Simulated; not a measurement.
Entries from a set of simulations; values are calculated unless marked as measured.

TiI2 (model structure) sheet: optical absorption. The cell holds 3 atoms: 2 I and 1 Ti. Cell: a = 3.848 Å, b = 3.848 Å, c = 18.530 Å, α = 90.0°, β = 90.0°, γ = 120.0°. All Br replaced by I in a single layer of TiBr2. Vacuum lies along c. The calculation used DFT, PBE, plane-wave PAW, default files, scalar-relativistic, independent-particle optical response without local fields (and 2 further levels or steps), with response mesh 24×24×1, line width 0.2 eV, carrier damping 0.1 eV, cutoff 420 eV, Fermi-Dirac occupations, smearing width 0.05 eV, geometry relaxed in one of its runs. The gap on the path is 0 eV and the strongest absorbance peak is 9.28 eV. The peak absorbance is 17.6 %. It took 3 runs, 34 s in all on 4 threads of AMD EPYC 9R45, shared host (the runs of this entry). At this level (PBE, independent particles) the TiI2 sheet is metallic or nearly so and absorbs 0.8 % of green light at normal incidence. In the base run the highest peak of the absorbance, the carriers’ rise at the lowest energies apart, is 17.6 % of normally incident light, at 9.28 eV (E ∥ x, up to 15 eV). Values taken over the cell's volume include its vacuum. The program's warnings: optics band completion and optics on partly filled bands. The Fermi-Dirac width of 0.05 eV acts as an electron temperature of 580 K in the carriers' term. The carriers' damping of 0.1 eV is typed, not computed; it shapes the response at the lowest energies. The run has no spin polarisation; magnetic order or correlation, untested here, could change the spectrum. Spin-orbit coupling is left out although heavy atoms are present.

```xyz
3
Lattice="3.8476 0.0000 0.0000 -1.9238 3.3321 0.0000 0.0000 0.0000 18.5300" Properties=species:S:1:pos:R:3
I     0.0000    0.0000   11.0296
I     1.9238    1.1107    7.5004
Ti    0.0000    2.2214    9.2650
```

[Logs are printed without paths, hosts, clocks, repeated set-up lines and the standing remarks that a program may print on its own settings, such as how far it seeks lower states.]

[Hosts, paths, dates, database ids (printed as entryN), source tags and the programs' standing remarks are cut or masked in the printed files.]
